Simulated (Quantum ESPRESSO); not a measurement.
# Angle-resolved view of the (001) face of In (6-atom slab), part 4 of 6

Wanted: the bands by layer, the work function or ionisation potential, and valence spectra of the (001) face of In (6-atom slab). Spin–orbit coupling is left out of the bands unless a step names it.

Quantum ESPRESSO 7.5; DFT, PBEsol, plane waves, ultrasoft GBRV pseudopotentials, scalar-relativistic.

So far, work function, upper face (eV): step 5 (planar potential and vacuum level) 3.94.

### Step 6. Projected DOS and spectra

projwfc.x splits the states by atom and shell, which the spectra need, since each shell has its own cross section.

Contents of projwfc.in:

```
&projwfc
  prefix = 'pes'
  outdir = './tmp'
  filpdos = 'pes'
  ngauss = 0
  degauss = 0.01102
  DeltaE = 0.05
  Emin = -26.58
  Emax = 15.42
/
```

Command:

```sh
> OMP_NUM_THREADS=1 mpirun -n 4 projwfc.x -in projwfc.in > projwfc.out
```

The log of the run:

```text
[banner, memory and clock lines left out]
Program PROJWFC v.7.5 starts

          URL

     ./tmp/pes.save/

     IMPORTANT: XC functional enforced from input :
     Exchange-correlation= PBESOL
                           (   1   4  10   8   0   0   0)
     Any further DFT definition will be discarded
     Please, verify this is what you really want

     negative rho (up, down):  1.119E-04 0.000E+00

     Gaussian broadening (read from input): ngauss,degauss=   0    0.011020

     Calling projwave ....
     one sub-group per band group will be used

     linear algebra parallelized on   4 procs

  Problem Sizes
  natomwfc =           54
  nx       =           27
  nbnd     =           49
  nkstot   =           28
  npwx     =         2236
  nkb      =          108

     Atomic states used for projection
     (read from pseudopotential files):

     state #   1: atom   1 (In ), wfc  1 (l=2 m= 1)
     state #   2: atom   1 (In ), wfc  1 (l=2 m= 2)
     state #   3: atom   1 (In ), wfc  1 (l=2 m= 3)
     state #   4: atom   1 (In ), wfc  1 (l=2 m= 4)
     state #   5: atom   1 (In ), wfc  1 (l=2 m= 5)
     state #   6: atom   1 (In ), wfc  2 (l=0 m= 1)
     state #   7: atom   1 (In ), wfc  3 (l=1 m= 1)
     state #   8: atom   1 (In ), wfc  3 (l=1 m= 2)
     state #   9: atom   1 (In ), wfc  3 (l=1 m= 3)
     state #  10: atom   2 (In ), wfc  1 (l=2 m= 1)
     state #  11: atom   2 (In ), wfc  1 (l=2 m= 2)
     state #  12: atom   2 (In ), wfc  1 (l=2 m= 3)
     state #  13: atom   2 (In ), wfc  1 (l=2 m= 4)
     state #  14: atom   2 (In ), wfc  1 (l=2 m= 5)
     state #  15: atom   2 (In ), wfc  2 (l=0 m= 1)
     state #  16: atom   2 (In ), wfc  3 (l=1 m= 1)
[...]
state #  47: atom   6 (In ), wfc  1 (l=2 m= 2)
     state #  48: atom   6 (In ), wfc  1 (l=2 m= 3)
     state #  49: atom   6 (In ), wfc  1 (l=2 m= 4)
     state #  50: atom   6 (In ), wfc  1 (l=2 m= 5)
     state #  51: atom   6 (In ), wfc  2 (l=0 m= 1)
     state #  52: atom   6 (In ), wfc  3 (l=1 m= 1)
     state #  53: atom   6 (In ), wfc  3 (l=1 m= 2)
     state #  54: atom   6 (In ), wfc  3 (l=1 m= 3)

 k =   0.0000000000  0.0000000000  0.0000000000
==== e(   1) =   -11.43852 eV ====
     psi = 0.263*[#  22]+0.263*[#  31]+0.199*[#  13]+0.199*[#  40]+0.037*[#   4]
          +0.037*[#  49]
    |psi|^2 = 0.998
==== e(   2) =   -11.40841 eV ====
     psi = 0.311*[#  13]+0.311*[#  40]+0.099*[#  22]+0.099*[#  31]+0.089*[#   4]
          +0.089*[#  49]
    |psi|^2 = 0.998
==== e(   3) =   -11.33697 eV ====
     psi = 0.202*[#  22]+0.202*[#  31]+0.188*[#   4]+0.188*[#  49]+0.109*[#  13]
          +0.109*[#  40]
    |psi|^2 = 0.999
==== e(   4) =   -11.32414 eV ====
     psi = 0.239*[#  19]+0.239*[#  28]+0.200*[#  10]+0.200*[#  37]+0.056*[#   1]
          +0.056*[#  46]+0.002*[#  24]+0.002*[#  33]+0.002*[#  15]+0.002*[#  42]

    |psi|^2 = 0.998
==== e(   5) =   -11.29177 eV ====
     psi = 0.266*[#  22]+0.266*[#  31]+0.232*[#   4]+0.232*[#  49]+0.001*[#  13]
          +0.001*[#  40]
    |psi|^2 = 0.999
==== e(   6) =   -11.28250 eV ====
     psi = 0.286*[#  10]+0.286*[#  37]+0.129*[#   1]+0.129*[#  46]+0.081*[#  19]
          +0.081*[#  28]+0.002*[#  15]+0.002*[#  42]
    |psi|^2 = 0.999
==== e(   7) =   -11.23285 eV ====
     psi = 0.275*[#   4]+0.275*[#  49]+0.190*[#  13]+0.190*[#  40]+0.034*[#  22]
          +0.034*[#  31]
    |psi|^2 = 0.999
==== e(   8) =   -11.22037 eV ====
     psi = 0.187*[#  13]+0.187*[#  40]+0.178*[#   4]+0.178*[#  49]+0.134*[#  22]
          +0.134*[#  31]
    |psi|^2 = 0.999
==== e(   9) =   -11.18305 eV ====
     psi = 0.234*[#   1]+0.234*[#  46]+0.205*[#  19]+0.205*[#  28]+0.057*[#  10]
          +0.057*[#  37]+0.001*[#   6]+0.001*[#  51]
    |psi|^2 = 0.999
==== e(  10) =   -11.15975 eV ====
     psi = 0.123*[#  20]+0.123*[#  21]+0.123*[#  29]+0.123*[#  30]+0.101*[#  11]
          +0.101*[#  12]+0.101*[#  38]+0.101*[#  39]+0.025*[#   2]+0.025*[#   3]
          +0.025*[#  47]+0.025*[#  48]
    |psi|^2 = 0.999
==== e(  11) =   -11.15975 eV ====
     psi = 0.123*[#  20]+0.123*[#  21]+0.123*[#  29]+0.123*[#  30]+0.101*[#  11]
          +0.101*[#  12]+0.101*[#  38]+0.101*[#  39]+0.025*[#   2]+0.025*[#   3]
          +0.025*[#  47]+0.025*[#  48]
    |psi|^2 = 0.999
==== e(  12) =   -11.12277 eV ====
     psi = 0.253*[#   1]+0.253*[#  46]+0.239*[#  19]+0.239*[#  28]+0.006*[#  10]
          +0.006*[#  37]
    |psi|^2 = 0.999
==== e(  13) =   -11.11438 eV ====
     psi = 0.149*[#  11]+0.149*[#  12]+0.149*[#  38]+0.149*[#  39]+0.061*[#   2]
          +0.061*[#   3]+0.061*[#  47]+0.061*[#  48]+0.039*[#  20]+0.039*[#  21]
          +0.039*[#  29]+0.039*[#  30]
    |psi|^2 = 1.000
==== e(  14) =   -11.11438 eV ====
     psi = 0.149*[#  11]+0.149*[#  12]+0.149*[#  38]+0.149*[#  39]+0.061*[#   2]
          +0.061*[#   3]+0.061*[#  47]+0.061*[#  48]+0.039*[#  20]+0.039*[#  21]
          +0.039*[#  29]+0.039*[#  30]
    |psi|^2 = 1.000
==== e(  15) =   -11.04544 eV ====
     psi = 0.240*[#  10]+0.240*[#  37]+0.208*[#   1]+0.208*[#  46]+0.052*[#  19]
          +0.052*[#  28]
    |psi|^2 = 1.000
==== e(  16) =   -11.02605 eV ====
     psi = 0.206*[#  10]+0.206*[#  37]+0.178*[#  19]+0.178*[#  28]+0.116*[#   1]
          +0.116*[#  46]
    |psi|^2 = 1.000
[...]
+0.102*[#  21]+0.102*[#  29]+0.102*[#  30]+0.033*[#  11]+0.033*[#  12]
          +0.033*[#  38]+0.033*[#  39]
[...]
+0.102*[#  21]+0.102*[#  29]+0.102*[#  30]+0.033*[#  11]+0.033*[#  12]
          +0.033*[#  38]+0.033*[#  39]
[...]
+0.029*[#  50]
[...]
+0.065*[#  50]
[...]
+0.111*[#  21]+0.111*[#  29]+0.111*[#  30]+0.004*[#  11]+0.004*[#  12]
          +0.004*[#  38]+0.004*[#  39]
[...]
+0.111*[#  21]+0.111*[#  29]+0.111*[#  30]+0.004*[#  11]+0.004*[#  12]
          +0.004*[#  38]+0.004*[#  39]
[...]
+0.141*[#  50]
[...]
+0.019*[#  41]
[...]
+0.110*[#   3]+0.110*[#  47]+0.110*[#  48]+0.025*[#  20]+0.025*[#  21]
          +0.025*[#  29]+0.025*[#  30]
[...]
+0.110*[#   3]+0.110*[#  47]+0.110*[#  48]+0.025*[#  20]+0.025*[#  21]
          +0.025*[#  29]+0.025*[#  30]
[...]
+0.022*[#  32]
[...]
+0.082*[#  32]
[...]
+0.096*[#  12]+0.096*[#  38]+0.096*[#  39]+0.054*[#   2]+0.054*[#   3]
          +0.054*[#  47]+0.054*[#  48]
[...]
+0.096*[#  12]+0.096*[#  38]+0.096*[#  39]+0.054*[#   2]+0.054*[#   3]
          +0.054*[#  47]+0.054*[#  48]
[...]
+0.057*[#  51]+0.016*[#   7]+0.016*[#  52]+0.007*[#  16]+0.007*[#  43]

[...]
+0.058*[#  34]+0.056*[#  24]+0.056*[#  33]+0.023*[#   7]+0.023*[#  52]
          +0.002*[#  16]+0.002*[#  43]
[...]
+0.096*[#  43]+0.048*[#  25]+0.048*[#  34]+0.046*[#  15]+0.046*[#  42]
          +0.006*[#   7]+0.006*[#  52]
[...]
+0.001*[#  52]
[...]
+0.007*[#  16]+0.007*[#  43]
[...]
+0.005*[#  15]+0.005*[#  42]
[...]
+0.012*[#  34]+0.005*[#  24]+0.005*[#  33]
[...]
k =   0.0000000000  0.0833333333  0.0000000000
[...]
+0.086*[#  49]+0.002*[#  10]+0.002*[#  37]
[...]
+0.001*[#  11]+0.001*[#  12]+0.001*[#  38]+0.001*[#  39]
[...]
+0.003*[#  38]+0.003*[#  39]+0.001*[#  13]+0.001*[#  40]
[...]
+0.002*[#  15]+0.002*[#  22]+0.002*[#  31]+0.002*[#  42]
[...]
+0.003*[#  11]+0.003*[#  12]+0.003*[#  38]+0.003*[#  39]
[...]
+0.132*[#  31]+0.001*[#  10]+0.001*[#  37]
[...]
+0.004*[#  21]+0.004*[#  29]+0.004*[#  30]
[...]
+0.024*[#  30]+0.002*[#  22]+0.002*[#  31]
[...]
+0.001*[#  11]+0.001*[#  12]+0.001*[#  38]+0.001*[#  39]
[...]
+0.003*[#  12]+0.003*[#  38]+0.003*[#  39]
[...]
+0.005*[#  14]+0.005*[#  41]+0.001*[#   5]+0.001*[#  50]
[...]
+0.005*[#  12]+0.005*[#  38]+0.005*[#  39]
[...]
+0.002*[#  40]+0.001*[#   1]+0.001*[#  46]
[...]
+0.003*[#  21]+0.003*[#  29]+0.003*[#  30]
[...]
+0.001*[#  12]+0.001*[#  38]+0.001*[#  39]
[...]
+0.011*[#  11]+0.011*[#  12]+0.011*[#  38]+0.011*[#  39]
[...]
+0.001*[#  20]+0.001*[#  21]+0.001*[#  29]+0.001*[#  30]
[...]
+0.020*[#  30]+0.012*[#  14]+0.012*[#  41]
[...]
+0.001*[#  26]+0.001*[#  27]+0.001*[#  35]+0.001*[#  36]
[...]
+0.001*[#  19]+0.001*[#  28]+0.001*[#  46]+0.001*[#  52]
[...]
+0.001*[#  27]+0.001*[#  34]+0.001*[#  35]+0.001*[#  36]
[...]
+0.004*[#  26]+0.004*[#  27]+0.004*[#  35]+0.004*[#  36]
[...]
+0.015*[#  44]+0.015*[#  45]+0.014*[#  25]+0.014*[#  34]
[...]
+0.003*[#  15]+0.003*[#  42]+0.002*[#   6]+0.002*[#  51]
[...]
k =   0.0000000000  0.1666666667  0.0000000000
[...]
+0.001*[#  48]+0.001*[#  24]+0.001*[#  33]
[...]
+0.002*[#   2]+0.002*[#   3]+0.002*[#  47]+0.002*[#  48]
[...]
+0.056*[#   4]+0.056*[#  49]+0.012*[#  13]+0.012*[#  40]
[...]
+0.002*[#  12]+0.002*[#  38]+0.002*[#  39]
[...]
+0.005*[#  12]+0.005*[#  38]+0.005*[#  39]
[...]
k =   0.0000000000  0.2500000000  0.0000000000
[...]
k =   0.0000000000  0.3333333333  0.0000000000
[...]
k =   0.0000000000  0.4166666667  0.0000000000
[...]
+0.001*[#  51]
[...]
+0.001*[#  51]
[...]
+0.002*[#  49]
[...]
+0.001*[#  22]+0.001*[#  31]
[...]
+0.005*[#  50]
[...]
+0.014*[#  31]+0.005*[#   2]+0.005*[#   3]+0.005*[# 
[... cut ...]
]+0.134*[#   9]+0.134*[#  53]+0.134*[#  54]+0.096*[#  26]
[...]
+0.023*[#  35]+0.023*[#  36]
[...]
+0.002*[#  53]+0.002*[#  54]
[...]
k =   0.3333333333  0.4166666667  0.0000000000
[...]
+0.002*[#  19]+0.002*[#  28]
[...]
+0.002*[#   4]+0.002*[#  49]
[...]
+0.003*[#  29]+0.003*[#  30]+0.001*[#  24]+0.001*[#  33]
[...]
+0.001*[#  52]
[...]
+0.002*[#  15]+0.002*[#  42]
[...]
+0.001*[#  42]
[...]
+0.002*[#  16]+0.002*[#  43]
[...]
+0.003*[#  11]+0.003*[#  12]+0.003*[#  38]+0.003*[#  39]
[...]
+0.001*[#  27]+0.001*[#  35]+0.001*[#  36]+0.001*[#  49]
[...]
+0.005*[#  30]+0.001*[#   4]+0.001*[#  49]
[...]
+0.019*[#  14]+0.019*[#  41]+0.012*[#  22]+0.012*[#  31]
[...]
+0.005*[#  30]+0.004*[#  22]+0.004*[#  31]
[...]
+0.002*[#  21]+0.002*[#  29]+0.002*[#  30]
[...]
+0.007*[#  41]+0.001*[#  19]+0.001*[#  28]
[...]
+0.001*[#  50]
[...]
+0.003*[#  47]+0.003*[#  48]+0.003*[#  49]
[...]
+0.006*[#  30]+0.006*[#  37]+0.002*[#  14]+0.002*[#  41]
[...]
+0.002*[#  14]+0.002*[#  41]
    |psi|^2 = 1.000
==== e(  31) =    -1.82100 eV ====
     psi = 0.119*[#  24]+0.119*[#  33]+0.089*[#  15]+0.089*[#  42]+0.065*[#  26]
[...]
+0.001*[#  16]+0.001*[#  43]+0.001*[#  23]+0.001*[#  32]
    |psi|^2 = 0.994
==== e(  32) =    -1.39801 eV ====
     psi = 0.139*[#  15]+0.139*[#  42]+0.068*[#  17]+0.068*[#  18]+0.068*[#  44]
[...]
+0.007*[#   7]+0.007*[#  52]+0.001*[#  14]+0.001*[#  41]
    |psi|^2 = 0.994
==== e(  33) =    -0.46296 eV ====
     psi = 0.127*[#   6]+0.127*[#  51]+0.104*[#  24]+0.104*[#  33]+0.047*[#   8]
[...]
+0.001*[#  12]+0.001*[#  38]+0.001*[#  39]
    |psi|^2 = 0.994
==== e(  34) =     0.44908 eV ====
     psi = 0.169*[#   6]+0.169*[#  51]+0.149*[#  24]+0.149*[#  33]+0.038*[#   8]
[...]
+0.002*[#  44]+0.002*[#  45]+0.001*[#  11]+0.001*[#  12]+0.001*[#  38]
          +0.001*[#  39]
    |psi|^2 = 0.992
==== e(  35) =     0.72314 eV ====
     psi = 0.104*[#  15]+0.104*[#  42]+0.099*[#  24]+0.099*[#  33]+0.059*[#  26]
          +0.059*[#  27]+0.059*[#  35]+0.059*[#  36]+0.048*[#   6]+0.048*[#  51]
          +0.046*[#  17]+0.046*[#  18]+0.046*[#  44]+0.046*[#  45]+0.013*[#   8]
          +0.013*[#   9]+0.013*[#  53]+0.013*[#  54]
    |psi|^2 = 0.986
==== e(  36) =     0.96194 eV ====
     psi = 0.176*[#  15]+0.176*[#  42]+0.126*[#   6]+0.126*[#  51]+0.042*[#  17]
          +0.042*[#  18]+0.042*[#  44]+0.042*[#  45]+0.036*[#  24]+0.036*[#  33]
          +0.023*[#   8]+0.023*[#   9]+0.023*[#  53]+0.023*[#  54]+0.009*[#  26]
          +0.009*[#  27]+0.009*[#  35]+0.009*[#  36]
    |psi|^2 = 0.985
==== e(  37) =     2.37919 eV ====
     psi = 0.095*[#  17]+0.095*[#  18]+0.095*[#  44]+0.095*[#  45]+0.068*[#  25]
          +0.068*[#  34]+0.052*[#   6]+0.052*[#  51]+0.041*[#   8]+0.041*[#   9]
          +0.041*[#  53]+0.041*[#  54]+0.027*[#  26]+0.027*[#  27]+0.027*[#  35]
          +0.027*[#  36]+0.021*[#  15]+0.021*[#  42]+0.020*[#   7]+0.020*[#  52]
          +0.003*[#  16]+0.003*[#  43]+0.002*[#  24]+0.002*[#  33]
    |psi|^2 = 0.992
==== e(  38) =     2.51900 eV ====
     psi = 0.093*[#  26]+0.093*[#  27]+0.093*[#  35]+0.093*[#  36]+0.069*[#   8]
          +0.069*[#   9]+0.069*[#  5
```

The job ended after 1.4 s (4 MPI ranks of AMD EPYC 9R45, shared host).

Numbers from this step:

| Item | Value |
| --- | --- |
| zero of energy | Fermi level |
| share of occupied states in no projected shell | 0.0022 of the occupied states in the window |
| DOS at the Fermi level | 2.489 states/eV/cell |

The DOS has structure finer than the step of the table below, so its rows give means over 0.5 eV, whole bins alone (the curve runs from -15.3 to 2.41 eV). Peaks (eV: height): total -14.39: 108; In 5p -0.99: 2.74, 0.81: 2.87, 1.71: 3.52, 2.31: 3.35; In 5s -5.29: 1.47, -4.39: 1.72, -3.69: 1.71, -2.99: 1.96; In 4d -14.39: 107.

DOS against E, zero at the Fermi level; means over each step; values in states/eV/cell:

| E (eV) | total | In 5p | In 5s | In 4d |
| --- | --- | --- | --- | --- |
| -15.0 | 10.5 | 0.0391 | 0.0249 | 10.4 |
| -14.5 | 91.5 | 0.283 | 0.107 | 91.0 |
| -14.0 | 18.1 | 0.0276 | 0.00592 | 18.1 |
| -13.5 | 5.6e-4 | 0 | 0 | 5.6e-4 |
| -13.0 | 0 | 0 | 0 | 0 |
| -12.5 | 0 | 0 | 0 | 0 |
| -12.0 | 0 | 0 | 0 | 0 |
| -11.5 | 0 | 0 | 0 | 0 |
| -11.0 | 0 | 0 | 0 | 0 |
| -10.5 | 0 | 0 | 0 | 0 |
| -10.0 | 0.0331 | 0.00261 | 0.0303 | 0 |
| -9.5 | 0.429 | 0.0664 | 0.361 | 3.1e-4 |
| -9.0 | 0.775 | 0.194 | 0.577 | 0.00149 |
| -8.5 | 0.860 | 0.279 | 0.575 | 0.00294 |
| -8.0 | 1.18 | 0.431 | 0.743 | 0.00574 |
| -7.5 | 1.17 | 0.461 | 0.695 | 0.00732 |
| -7.0 | 1.47 | 0.614 | 0.845 | 0.0108 |
| -6.5 | 1.69 | 0.717 | 0.954 | 0.0145 |
| -6.0 | 1.40 | 0.616 | 0.761 | 0.0129 |
| -5.5 | 2.12 | 0.905 | 1.18 | 0.0213 |
| -5.0 | 1.89 | 0.826 | 1.04 | 0.0189 |
| -4.5 | 2.22 | 0.818 | 1.36 | 0.0245 |
| -4.0 | 2.44 | 0.866 | 1.52 | 0.0264 |
| -3.5 | 1.97 | 0.678 | 1.26 | 0.0187 |
| -3.0 | 2.56 | 0.990 | 1.52 | 0.0186 |
| -2.5 | 2.16 | 1.17 | 0.950 | 0.0139 |
| -2.0 | 1.82 | 1.18 | 0.614 | 0.0122 |
| -1.5 | 2.71 | 1.97 | 0.683 | 0.0190 |
| -1.0 | 2.91 | 2.32 | 0.526 | 0.0225 |
| -0.5 | 2.89 | 2.14 | 0.679 | 0.0197 |
| 0.0 | 2.64 | 1.97 | 0.580 | 0.0194 |
| 0.5 | 3.32 | 2.37 | 0.821 | 0.0204 |
| 1.0 | 2.95 | 2.23 | 0.609 | 0.0197 |
| 1.5 | 2.97 | 2.33 | 0.472 | 0.0199 |
| 2.0 | 3.47 | 2.61 | 0.639 | 0.0203 |

Sums over each group's atoms; a table of it gives point samples, which can step over narrow peaks. The DOS of the group by E, zero at the Fermi level; 7 of 15 lines; values in states/eV:

| E (eV) | other layers: In 5p | other layers: In 5s | layer 1: In 5p | layer 2: In 5p | layer 3: In 5p | middle: In 5p | layer 1: In 5s |
| --- | --- | --- | --- | --- | --- | --- | --- |
| -15.0 | 0.00574 | 0.00367 | 0.00283 | 0.00290 | 0.00389 | 0.00389 | 0.00139 |
| -14.5 | 0.104 | 0.0380 | 0.0368 | 0.0677 | 0.0547 | 0.0547 | 0.0149 |
| -14.0 | 0.00286 | 5.6e-4 | 0.00176 | 0.00110 | 0.00128 | 0.00128 | 3.9e-4 |
| -13.5 | 0 | 0 | 0 | 0 | 0 | 0 | 0 |
| -13.0 | 0 | 0 | 0 | 0 | 0 | 0 | 0 |
| -12.5 | 0 | 0 | 0 | 0 | 0 | 0 | 0 |
| -12.0 | 0 | 0 | 0 | 0 | 0 | 0 | 0 |
| -11.5 | 0 | 0 | 0 | 0 | 0 | 0 | 0 |
| -11.0 | 0 | 0 | 0 | 0 | 0 | 0 | 0 |
| -10.5 | 0 | 0 | 0 | 0 | 0 | 0 | 0 |
| -10.0 | 4.4e-4 | 0.00352 | 2.6e-4 | 1.8e-4 | 1.1e-4 | 1.1e-4 | 8.3e-4 |
| -9.5 | 0.0165 | 0.0880 | 0.00795 | 0.00857 | 0.0107 | 0.0107 | 0.0222 |
| -9.0 | 0.0449 | 0.174 | 0.0205 | 0.0244 | 0.0368 | 0.0368 | 0.0532 |
| -8.5 | 0.0753 | 0.170 | 0.0277 | 0.0477 | 0.0493 | 0.0493 | 0.0533 |
| -8.0 | 0.123 | 0.218 | 0.0368 | 0.0857 | 0.0716 | 0.0716 | 0.101 |
| -7.5 | 0.155 | 0.242 | 0.0548 | 0.100 | 0.0781 | 0.0781 | 0.106 |
| -7.0 | 0.214 | 0.279 | 0.0585 | 0.155 | 0.121 | 0.121 | 0.154 |
| -6.5 | 0.265 | 0.348 | 0.0934 | 0.172 | 0.116 | 0.116 | 0.192 |
| -6.0 | 0.213 | 0.251 | 0.0733 | 0.140 | 0.109 | 0.109 | 0.150 |
| -5.5 | 0.290 | 0.410 | 0.119 | 0.171 | 0.172 | 0.172 | 0.252 |
| -5.0 | 0.240 | 0.373 | 0.109 | 0.131 | 0.148 | 0.148 | 0.216 |
| -4.5 | 0.262 | 0.510 | 0.125 | 0.137 | 0.167 | 0.167 | 0.339 |
| -4.0 | 0.266 | 0.565 | 0.116 | 0.149 | 0.178 | 0.178 | 0.303 |
| -3.5 | 0.233 | 0.434 | 0.135 | 0.0979 | 0.0972 | 0.0972 | 0.231 |
| -3.0 | 0.361 | 0.570 | 0.207 | 0.154 | 0.191 | 0.191 | 0.299 |
| -2.5 | 0.380 | 0.339 | 0.185 | 0.195 | 0.226 | 0.226 | 0.168 |
| -2.0 | 0.380 | 0.189 | 0.180 | 0.200 | 0.222 | 0.222 | 0.127 |
| -1.5 | 0.694 | 0.242 | 0.356 | 0.338 | 0.315 | 0.315 | 0.132 |
| -1.0 | 0.892 | 0.177 | 0.448 | 0.444 | 0.368 | 0.368 | 0.121 |
| -0.5 | 0.761 | 0.207 | 0.374 | 0.387 | 0.329 | 0.329 | 0.107 |
| 0.0 | 0.716 | 0.194 | 0.398 | 0.318 | 0.251 | 0.251 | 0.0785 |
| 0.5 | 0.820 | 0.214 | 0.556 | 0.263 | 0.342 | 0.342 | 0.0544 |
| 1.0 | 0.850 | 0.217 | 0.561 | 0.289 | 0.338 | 0.338 | 0.0930 |
| 1.5 | 0.803 | 0.198 | 0.525 | 0.278 | 0.389 | 0.389 | 0.0532 |
| 2.0 | 0.758 | 0.192 | 0.468 | 0.290 | 0.397 | 0.397 | 0.0656 |

Simulated valence spectra by photon energy, shown to 13 eV, since a deeper line would dwarf them at some energies; the 100 % can be that line's tail at the edge; this run's widths, added to any smearing of the DOS itself: Gaussian 0.2 eV, Lorentzian 0.05 eV. Table of intensity by binding energy, zero at the Fermi level; values in % of the maximum within 13 eV:

| binding energy (eV) | 21.2 eV | 60 eV | 1486.7 eV | 8047.8 eV |
| --- | --- | --- | --- | --- |
| -1 | 0.520 | 1.01 | 1.05 | 0.509 |
| 0 | 39.8 | 9.38 | 34.5 | 26.9 |
| 1 | 99.3 | 21.4 | 80.6 | 61.1 |
| 2 | 49.0 | 13.7 | 53.4 | 45.6 |
| 3 | 44.7 | 23.4 | 98.8 | 98.7 |
| 4 | 36.6 | 25.5 | 92.2 | 90.8 |
| 5 | 33.0 | 19.1 | 66.3 | 63.0 |
| 6 | 25.3 | 14.7 | 50.2 | 47.3 |
| 7 | 26.7 | 15.8 | 56.5 | 54.3 |
| 8 | 17.0 | 12.8 | 43.0 | 41.7 |
| 9 | 7.29 | 11.2 | 29.7 | 28.5 |
| 10 | 0.260 | 10.9 | 7.65 | 2.31 |
| 11 | 0.0871 | 17.9 | 10.8 | 1.66 |
| 12 | - | 35.8 | 21.4 | 3.02 |

[end of part 4 of 6]

[Logs are printed without paths, hosts, clocks, repeated set-up lines and the standing remarks that a program may print on its own settings, such as how far it seeks lower states.]

[Hosts, paths, dates, database ids (printed as entryN), source tags and the programs' standing remarks are cut or masked in the printed files.]

[Maps of the electrostatic potential energy from the unnamed code leave out the sawtooth potential of an applied field or a dipole correction, so their vacuum need not be flat; work functions include it.]
